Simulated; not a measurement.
# Moving the knobs of a GW run on Bi2Te2Se (layers cut from the bulk crystal)

A base run on Bi2Te2Se (layers cut from the bulk crystal), then changed inputs.

Program: an electronic-structure code. Level of theory: G0W0 on PBE, plane waves, PAW; PAW set soft_1. Results are calculated unless marked as measured.

In doubt: GW ran without a cut-off Coulomb interaction for the vacuum (step 4), so the values of those runs are not to be relied on.

## (1) Set-up

The cell holds 5 atoms: 2 Te, 2 Bi and 1 Se. Cell: a = 4.271 Å, b = 4.271 Å, c = 37.700 Å, α = 90.0°, β = 90.0°, γ = 120.0°. It derives from Bi2Te2Se. Vacuum lies along c.

The structure was relaxed with PBE-D3(BJ). The runs that relaxed it are not among those shown. Spin-orbit coupling is left out unless a step names it. The Coulomb interaction is cut off across the vacuum.

## (2) The base run: 3×3×1 mesh, 329 empty bands, screening to 39 eV, PAW set soft_1 files

G0W0 replaces the xc potential by the self-energy, built once from these orbitals. Only a window of levels is corrected, while the sums run over the empty bands that the input names. This step takes PAW set soft_1 files.

input.yaml

```yaml
crystal:
  lattice:
    - [4.2708681807, 0.0, 0.0]
    - [-2.1354340904, 3.6986803407, 0.0]
    - [0.0, 0.0, 37.7]
  atoms:
    - { symbol: Te, position: [0.2195947973, 0.4391895927, 0.4036221036] }
    - { symbol: Bi, position: [0.5529281307, 0.1058562593, 0.4509186081] }
    - { symbol: Se, position: [0.886261464, 0.772522926, 0.5] }
    - { symbol: Bi, position: [0.2195947973, 0.4391895927, 0.5490813919] }
    - { symbol: Te, position: [0.5529281307, 0.1058562593, 0.5963778964] }
  periodic: [true, true, false]
kpoints:
  mp_grid: { grid: [3, 3, 1] }
hamiltonian:
  xc: pbe
  pseudopotentials: { kind: paw, paw: { folder: soft_1 } }
scf:
  occupations: { method: fixed }
gw:
  n_empty_bands: 329
  ecut_chi: 39.0
  qp_bands: [v2, c2]
  qp_kpoints: band_edges
  screening: { model: contour_deformation }
```

Started as:

```sh
$ dft run input.yaml --threads 4 --pin off --max-ram 17510MiB --backend cpu --events-out ev --progress --plain --runs-dir out
```

Numbers of over 12 decimals in the logs are rounded to 6 here.

The program printed:

```text
Engine: dft, x86_64-unknown-linux-gnu
Pseudopotentials: kind: paw
Pseudopotential: Te, paw, valence charge 16, recommended cutoff 420 eV (normal), soft_1/Te.paw
Pseudopotential: Bi, paw, valence charge 15, recommended cutoff 420 eV (normal), soft_1/Bi.paw
Pseudopotential: Se, paw, valence charge 16, recommended cutoff 420 eV (normal), soft_1/Se.paw
Functional definition: PBE
  parameter kappa = 0.804
  parameter beta = 0.066725
  exchange = pbe_x(kappa = kappa, mu = beta*pi^2/3)
  correlation = pbe_c(beta = beta)
Crystal: 5 atoms, lattice volume = 595.531 Å³
Basis set: ecut = 420 eV, 11639 PW (Γ)
Bands: 47, of which v1, the nominal top of the filled ones, is band 39 counted from 1 (38 counted from 0)
Symmetry: 12 space group operations
Space group: P-3m1 (ITA 164), of the structure as read, at distance tolerance 8.4e-5 Å
k-points: 3 of 9
Non-local potential: Te, projectors of the file, l = 0: 2, l = 1: 2, l = 2: 2, l = 3: 1
Non-local potential: Bi, projectors of the file, l = 0: 2, l = 1: 2, l = 2: 2, l = 3: 1
Non-local potential: Se, projectors of the file, l = 0: 2, l = 1: 2, l = 2: 3, l = 3: 1
PAW form: soft (Blöchl's): semilocal exchange-correlation on the pseudo side does not see the compensation charge
PAW one-centre angular grid: Te, 590 points (default); XC on 64 Gauss nodes
PAW one-centre angular grid: Bi, 590 points (default); XC on 64 Gauss nodes
PAW one-centre angular grid: Se, 590 points (default); XC on 64 Gauss nodes
Initial density: superposition of atomic densities (neutral atoms: chi_scale 0, normalization atom)
Initial wavefunctions: pseudopotential atomic-orbital guess
Functional: x = pbe(κ = 0.804, μ = 0.219515), c = pbe(β = 0.066725)
iter 1 solved again at ethr=2.60e-3 eV; its pass at ethr=3.10e-3 eV (dr2=2.03e0 eV) is discarded
SCF iter   1: F=—  HF=-44229.507906 eV  |F-HF|=—  |Δ(HF+E_count)|=         —  Δρ=1.22e-2  dr2=2.02e0  ethr=2.60e-3  ⟨swp⟩=1.7  Hψ=702  notcnv=0  defer=13
preconditioner: auto → Resta (q_TF=auto, 1.944 Å⁻¹)  ε∞=1.8  [insulator: Δε(μ)=1.470 eV  Ē_g=8.983 eV  n_scr=88 (ndim 8)  ℏωp=8.1 eV  f_vac=0.704  ε∞_Penn≈1.8  vacuum switching on, ρ_ref=5.9e-3 e/Å³]
SCF iter   2: F=—  HF=-44229.138140 eV  |F-HF|=—  |Δ(HF+E_count)|=   3.70e-1  Δρ=5.31e-3  dr2=1.03e0  ethr=2.59e-3  ⟨swp⟩=4.0  Hψ=224  notcnv=0  defer=15
SCF iter   3: F=—  HF=-44229.141568 eV  |F-HF|=—  |Δ(HF+E_count)|=   3.43e-3  Δρ=4.92e-3  dr2=1.06e0  ethr=1.32e-3  ⟨swp⟩=4.0  Hψ=239  notcnv=0  defer=16
SCF iter   4: F=—  HF=-44229.041596 eV  |F-HF|=—  |Δ(HF+E_count)|=   1.00e-1  Δρ=2.26e-3  dr2=4.26e-2  ethr=1.32e-3  ⟨swp⟩=3.0  Hψ=174  notcnv=0  defer=16
SCF iter   5: F=—  HF=-44229.038792 eV  |F-HF|=—  |Δ(HF+E_count)|=   2.80e-3  Δρ=5.54e-4  dr2=1.81e-3  ethr=5.46e-5  ⟨swp⟩=3.0  Hψ=212  notcnv=0  defer=16
[...]
SCF 1 converged in 10 iterations: F = -44229.039356 eV  dr2 = 8.43e-9
[...]
NSCF: frozen V_eff on 3 k-points
G₀W₀ screening: q 1/3
[... further progress lines ...]
NSCF: frozen V_eff on 1 k-points
SCF converged after 10 iterations
Free energy (F): -44229.039356 eV
Harris-Foulkes:  -44229.039356 eV  (|F-HF|=1.88e-9)
Internal energy: -44229.039356 eV  (E = F + TS)
E sigma→0 (E₀):  -44229.039356 eV
Fermi energy:    -5.668541 eV
--- Per-component energies (eV) ---
  E_band       = -2197.171274
  E_kinetic    = 958.807909
  E_local      = -231078.918192  (includes V_loc(G=0)·N_el)
  E_nonlocal   = 594.812990
  E_hartree    = 114724.527133
  E_xc         = -634.150739
  E_vxc        = -556.975251  (∫ρ·V_xc dr)
  E_paw        = -32795.477889  (= ΣΔE_a)
  E_vpaw       = -1563.936322  (= ΣTr[D̂ρ^β])
  E_aug_tail   = 0.000234  (compensation charges beyond the density's cutoff)
  E_ewald      = 104001.359198
  E_smearing   = -0.000000  (= −TS)
  E_closure    = -0.000000  (closes the sum)
  Σ components = -44229.039356   (vs F -44229.039356, Δ=0.00e0)
--- Band table (eV) ---
  k-point 0: bands = [... 35 lower, -5.9586, -5.7577, -5.6685, -5.6685, -4.4162, -3.5648, -3.5648, -2.8514, ... 4 higher]
  k-point 1: bands = [... 35 lower, -6.8775, -6.4310, -5.9261, -5.7568, -3.7739, -2.8844, -2.7076, -2.0578, ... 4 higher]
  k-point 2: bands = [... 35 lower, -7.5699, -6.6846, -5.8362, -5.8362, -3.4808, -2.4233, -2.4233, -1.5956, ... 4 higher]
--- G₀W₀: contour deformation, 6 samples at zero and on the imaginary axis and 1 off it, 9 q-points, 329 empty bands' worth ---
  eigenvalues of the whole cell's RPA ε∞ on this k-mesh (on a slab, of 1 + 4πα/V) = 1.2497, 9.4969, 9.4969; static W/v taken at q = 0 is 0.260073
  bands read: the sum over 368 bands ends inside a degenerate multiplet in 1 slot, whose members it reads at an even weight; the widest, k=2: bands 368 to 369 (counted from 1) at 1/2 each
  gw.qp_kpoints: band_edges: 3 of 3 stored k-points solved, in 1 pass; an edge of the gap read off the rows below is read off those points alone
    ik  band        ε_KS         Σx   Σc(E_QP)       V_xc       Z   E_QP_lin       E_QP  E_QP is
     0    38     -5.6685   -15.8989     1.8602   -14.1369  0.6980    -5.5708    -5.5703  root
     0    39     -5.6685   -15.8989     1.8602   -14.1369  0.6980    -5.5708    -5.5703  root
     0    40     -4.4162    -9.3517    -2.9944   -12.5817  0.7279    -4.1783    -4.1805  root
     0    41     -3.5648   -10.0913    -2.8409   -13.2680  0.7181    -3.2240    -3.2290  root
     1    38     -5.9261   -15.9432     1.9669   -14.0848  0.6959    -5.8181    -5.8176  root
     1    39     -5.7568   -14.9460     1.3678   -13.7671  0.7057    -5.5693    -5.5679  root
     1    40     -3.7739    -9.5270    -2.8875   -12.6286  0.7237    -3.5580    -3.5599  root
     1    41     -2.8844   -10.3043    -2.9720   -13.6370  0.7123    -2.5171    -2.5237  root
     2    38     -5.8362   -15.4444     1.6433   -13.9812  0.7018    -5.6574    -5.6561  root
     2    39     -5.8362   -15.4444     1.6433   -13.9812  0.7018    -5.6574    -5.6561  root
     2    40     -3.4808    -9.2638    -2.9235   -12.3979  0.7212    -3.2683    -3.2701  root
     2    41     -2.4233   -10.0021    -3.1531   -13.4831  0.7099    -2.0882    -2.0955  root
```

Elapsed: 19 s, on 4 threads of Intel Xeon 6975P-C (Granite Rapids), shared host; peak memory 2.3 GiB.

This step gave:

```
bands summed                                 : 368
plane waves in the screening matrix          : 327
q-points in the mesh                         : 9
G0W0 gap on the mesh                         : 1.387 eV
k of the valence top                         : 0, 0.3333, 0
k of the conduction bottom                   : 0, 0, 0
starting gap on the mesh                     : 1.252 eV
Z at the valence top                         : 0.7057
Z at the conduction bottom                   : 0.7279
least direct G0W0 gap on the computed points : 1.390 eV
```

The gap on the mesh goes from 1.25 eV to 1.39 eV, a correction of +0.13 eV, though a band edge has moved to another state.

## (3) Variant: taller cell

The cell differs from the one that the last finished run ended in (c 37.700 → 49.700 Å).

input.yaml

```yaml
crystal:
  lattice:
    - [4.2708681807, 0.0, 0.0]
    - [-2.1354340904, 3.6986803407, 0.0]
    - [0.0, 0.0, 49.7]
  atoms:
    - { symbol: Te, position: [0.2195947973, 0.4391895927, 0.4268924206] }
    - { symbol: Bi, position: [0.5529281307, 0.1058562593, 0.462769246] }
    - { symbol: Se, position: [0.886261464, 0.772522926, 0.5] }
    - { symbol: Bi, position: [0.2195947973, 0.4391895927, 0.537230754] }
    - { symbol: Te, position: [0.5529281307, 0.1058562593, 0.5731075794] }
  periodic: [true, true, false]
kpoints:
  mp_grid: { grid: [3, 3, 1] }
hamiltonian:
  xc: pbe
  pseudopotentials: { kind: paw, paw: { folder: soft_1 } }
scf:
  occupations: { method: fixed }
gw:
  n_empty_bands: 434
  ecut_chi: 39.0
  qp_bands: [v2, c2]
  qp_kpoints: band_edges
  screening: { model: contour_deformation }
```

The program printed:

```text
[...]
Crystal: 5 atoms, lattice volume = 785.090 Å³
Basis set: ecut = 420 eV, 15257 PW (Γ)
Bands: 47, of which v1, the nominal top of the filled ones, is band 39 counted from 1 (38 counted from 0)
[... 1 set-up line as in the run before ...]
[...]
k-points: 3 of 9
[...]
SCF iter  10: F=-44229.039368 eV  HF=-44229.039368 eV  |F-HF|=4.80e-10  |Δ(HF+E_count)|=   1.15e-8  Δρ=5.90e-7  dr2=5.64e-9  ethr=1.28e-10  ⟨swp⟩=27.3  Hψ=999  notcnv=0
SCF 1 converged in 10 iterations: F = -44229.039368 eV  dr2 = 5.64e-9
[...]
NSCF: frozen V_eff on 3 k-points
G₀W₀ screening: q 1/3
[... further progress lines ...]
[...]
SCF converged after 10 iterations
Free energy (F): -44229.039368 eV
[...]
Internal energy: -44229.039368 eV  (E = F + TS)
E sigma→0 (E₀):  -44229.039368 eV
Fermi energy:    -5.668581 eV
[...]
--- Band table (eV) ---
  k-point 0: bands = [... 35 lower, -5.9586, -5.7577, -5.6686, -5.6686, -4.4162, -3.5648, -3.5648, -2.8514, ... 4 higher]
  k-point 1: bands = [... 35 lower, -6.8775, -6.4311, -5.9261, -5.7568, -3.7740, -2.8845, -2.7077, -2.0578, ... 4 higher]
  k-point 2: bands = [... 35 lower, -7.5699, -6.6847, -5.8362, -5.8362, -3.4808, -2.4234, -2.4234, -1.5956, ... 4 higher]
[...]
0    38     -5.6686   -15.8989     1.8573   -14.1369  0.6980    -5.5737    -5.5734  root
     0    39     -5.6686   -15.8989     1.8573   -14.1369  0.6980    -5.5737    -5.5734  root
     0    40     -4.4162    -9.3516    -2.9969   -12.5817  0.7279    -4.1808    -4.1830  root
     0    41     -3.5648   -10.0913    -2.8442   -13.2680  0.7181    -3.2274    -3.2323  root
     1    38     -5.9261   -15.9432     1.9640   -14.0848  0.6959    -5.8210    -5.8205  root
     1    39     -5.7568   -14.9461     1.3656   -13.7671  0.7057    -5.5715    -5.5702  root
     1    40     -3.7740    -9.5270    -2.8899   -12.6286  0.7237    -3.5604    -3.5623  root
     1    41     -2.8845   -10.3043    -2.9751   -13.6370  0.7123    -2.5204    -2.5269  root
     2    38     -5.8362   -15.4444     1.6413   -13.9812  0.7018    -5.6594    -5.6582  root
     2    39     -5.8362   -15.4444     1.6413   -13.9812  0.7018    -5.6594    -5.6582  root
     2    40     -3.4808    -9.2638    -2.9263   -12.3979  0.7212    -3.2712    -3.2730  root
     2    41     -2.4234   -10.0021    -3.1555   -13.4830  0.7099    -2.0907    -2.0979  root
```

The job ended after 36 s (4 threads; peak memory 3.7 GiB; 2.2 min of CPU time).

The G0W0 gap on the mesh is 1.387 eV.

Against the base:

```
        setting  base  variant
    empty bands   329      434
cell height (Å)  37.7     49.7
```

```
                                    quantity  variant   base
                    starting gap on the mesh    1.252  1.252
                        G0W0 gap on the mesh    1.387  1.387
least direct G0W0 gap on the computed points    1.390  1.390
                        Z at the valence top    0.706  0.706
                  Z at the conduction bottom    0.728  0.728
```

## (4) Variant: repeated sheets, Coulomb interaction not cut

The cell differs from the one that the last finished run ended in (c 49.700 → 15.300 Å).

input.yaml

```yaml
crystal:
  lattice:
    - [4.2708681807, 0.0, 0.0]
    - [-2.1354340904, 3.6986803407, 0.0]
    - [0.0, 0.0, 15.3]
  atoms:
    - { symbol: Te, position: [0.2195947973, 0.4391895927, 0.2625198238] }
    - { symbol: Bi, position: [0.5529281307, 0.1058562593, 0.3790608839] }
    - { symbol: Se, position: [0.886261464, 0.772522926, 0.5] }
    - { symbol: Bi, position: [0.2195947973, 0.4391895927, 0.6209391161] }
    - { symbol: Te, position: [0.5529281307, 0.1058562593, 0.7374801762] }
  periodic: [true, true, true]
kpoints:
  mp_grid: { grid: [3, 3, 1] }
hamiltonian:
  xc: pbe
  pseudopotentials: { kind: paw, paw: { folder: soft_1 } }
scf:
  occupations: { method: fixed }
gw:
  n_empty_bands: 133
  ecut_chi: 39.0
  qp_bands: [v2, c2]
  qp_kpoints: band_edges
  screening: { model: contour_deformation }
```

The program printed:

```text
[...]
Crystal: 5 atoms, lattice volume = 241.688 Å³
Basis set: ecut = 420 eV, 4761 PW (Γ)
Bands: 47, of which v1, the nominal top of the filled ones, is band 39 counted from 1 (38 counted from 0)
[... 1 set-up line as in the run before ...]
[...]
k-points: 3 of 9
[...]
SCF iter   9: F=-44229.039481 eV  HF=-44229.039481 eV  |F-HF|=1.12e-8  |Δ(HF+E_count)|=   4.34e-7  Δρ=2.40e-6  dr2=2.24e-8  ethr=1.28e-10  ⟨swp⟩=15.7  Hψ=660  notcnv=0
SCF 1 converged in 9 iterations: F = -44229.039481 eV  dr2 = 2.24e-8
[...]
G₀W₀ screening: q 1/3
[... further progress lines ...]
[...]
SCF converged after 9 iterations
Free energy (F): -44229.039481 eV
[...]
Internal energy: -44229.039481 eV  (E = F + TS)
E sigma→0 (E₀):  -44229.039481 eV
Fermi energy:    3.581696 eV
[...]
--- Band table (eV) ---
  k-point 0: bands = [... 35 lower, 3.2916, 3.4978, 3.5817, 3.5817, 4.8304, 5.6854, 5.6854, 6.4014, ... 4 higher]
  k-point 1: bands = [... 35 lower, 2.3728, 2.8194, 3.3241, 3.4934, 5.4775, 6.3659, 6.5439, 7.1851, ... 4 higher]
  k-point 2: bands = [... 35 lower, 1.6806, 2.5657, 3.4134, 3.4134, 5.7681, 6.8304, 6.8304, 7.6590, ... 4 higher]
[...]
0    38      3.5817   -16.0659     2.0472   -14.1369  0.7125     3.6994     3.6999  root
     0    39      3.5817   -16.0659     2.0472   -14.1369  0.7125     3.6994     3.6999  root
     0    40      4.8304    -9.1064    -3.0570   -12.5560  0.7440     5.2281     5.2230  root
     0    41      5.6854    -9.9371    -2.8716   -13.2680  0.7336     6.1524     6.1447  root
     1    38      3.3241   -16.1638     2.1804   -14.0847  0.7102     3.4250     3.4254  root
     1    39      3.4934   -15.2383     1.6191   -13.7676  0.7203     3.6411     3.6418  root
     1    40      5.4775    -9.2582    -2.9811   -12.6358  0.7390     5.8795     5.8740  root
     1    41      6.3659   -10.0970    -3.0291   -13.6376  0.7274     6.8888     6.8774  root
     2    38      3.4134   -15.7443     1.8990   -13.9773  0.7162     3.5449     3.5454  root
     2    39      3.4134   -15.7443     1.8990   -13.9773  0.7162     3.5449     3.5454  root
     2    40      5.7681    -8.9758    -3.0192   -12.3878  0.7366     6.1665     6.1609  root
     2    41      6.8304    -9.7369    -3.2573   -13.5110  0.7237     7.3625     7.3472  root
```

The job ended after 3.8 s (4 threads; peak memory 0.77 GiB; 13 s of CPU time).

Against the base:

```
        setting               base  variant
    empty bands                329      133
cell height (Å)               37.7     15.3
Coulomb cut-off  across the vacuum     none
```

```
                                    quantity  variant   base
                    starting gap on the mesh    1.249  1.252
                        G0W0 gap on the mesh    1.523  1.387
least direct G0W0 gap on the computed points    1.523  1.390
                        Z at the valence top    0.713  0.706
                  Z at the conduction bottom    0.744  0.728
```

## (5) Outcome

```json
{"base": "1.39 eV, 19 s", "taller cell": "1.39 eV, 36 s", "repeated sheets, Coulomb interaction not cut": "1.52 eV, 3.8 s"}
```

What this shows: Taller cell: the gap moves by −0.0002 eV. The variant differs from the base in empty bands and cell height together, so the change can't be laid to one of them. Repeated sheets, Coulomb interaction not cut: the gap moves by +0.14 eV and the time by a factor of 0.20; such settings are too crude to quote. The variant differs from the base in empty bands, cell height and Coulomb cut-off together, so the change can't be laid to one of them. All runs here use a coarse mesh and modest cutoffs; they test settings and are not final values. Mesh or cutoff lie under what a gap needs, so these runs test behaviour and cost; their gaps are not to be quoted. Where an edge is built on 6p states of lead, bismuth or thallium, scalar-relativistic gaps usually stand too wide, by a few tenths to over one eV. The mesh in the plane is coarse for a sheet; gap and any exciton binding can still move on denser ones. The many-body steps are scalar-relativistic: spin-orbit coupling is not in them.

[Paths, hosts, dates, memory and timing lines, banners, echoed tables and standing remarks are left out of the program output.]

[Logs are printed without paths, hosts, clocks, repeated set-up lines and the standing remarks that a program may print on its own settings, such as how far it seeks lower states.]

[Runs of the session that timed out or met a known fault of the program may be left out.]

[Cells called generated may have been cut or substituted from an entry of the Crystallography Open Database or the Materials Project.]

[Hosts, paths, dates, database ids (printed as entryN), source tags and the programs' standing remarks are cut or masked in the printed files.]
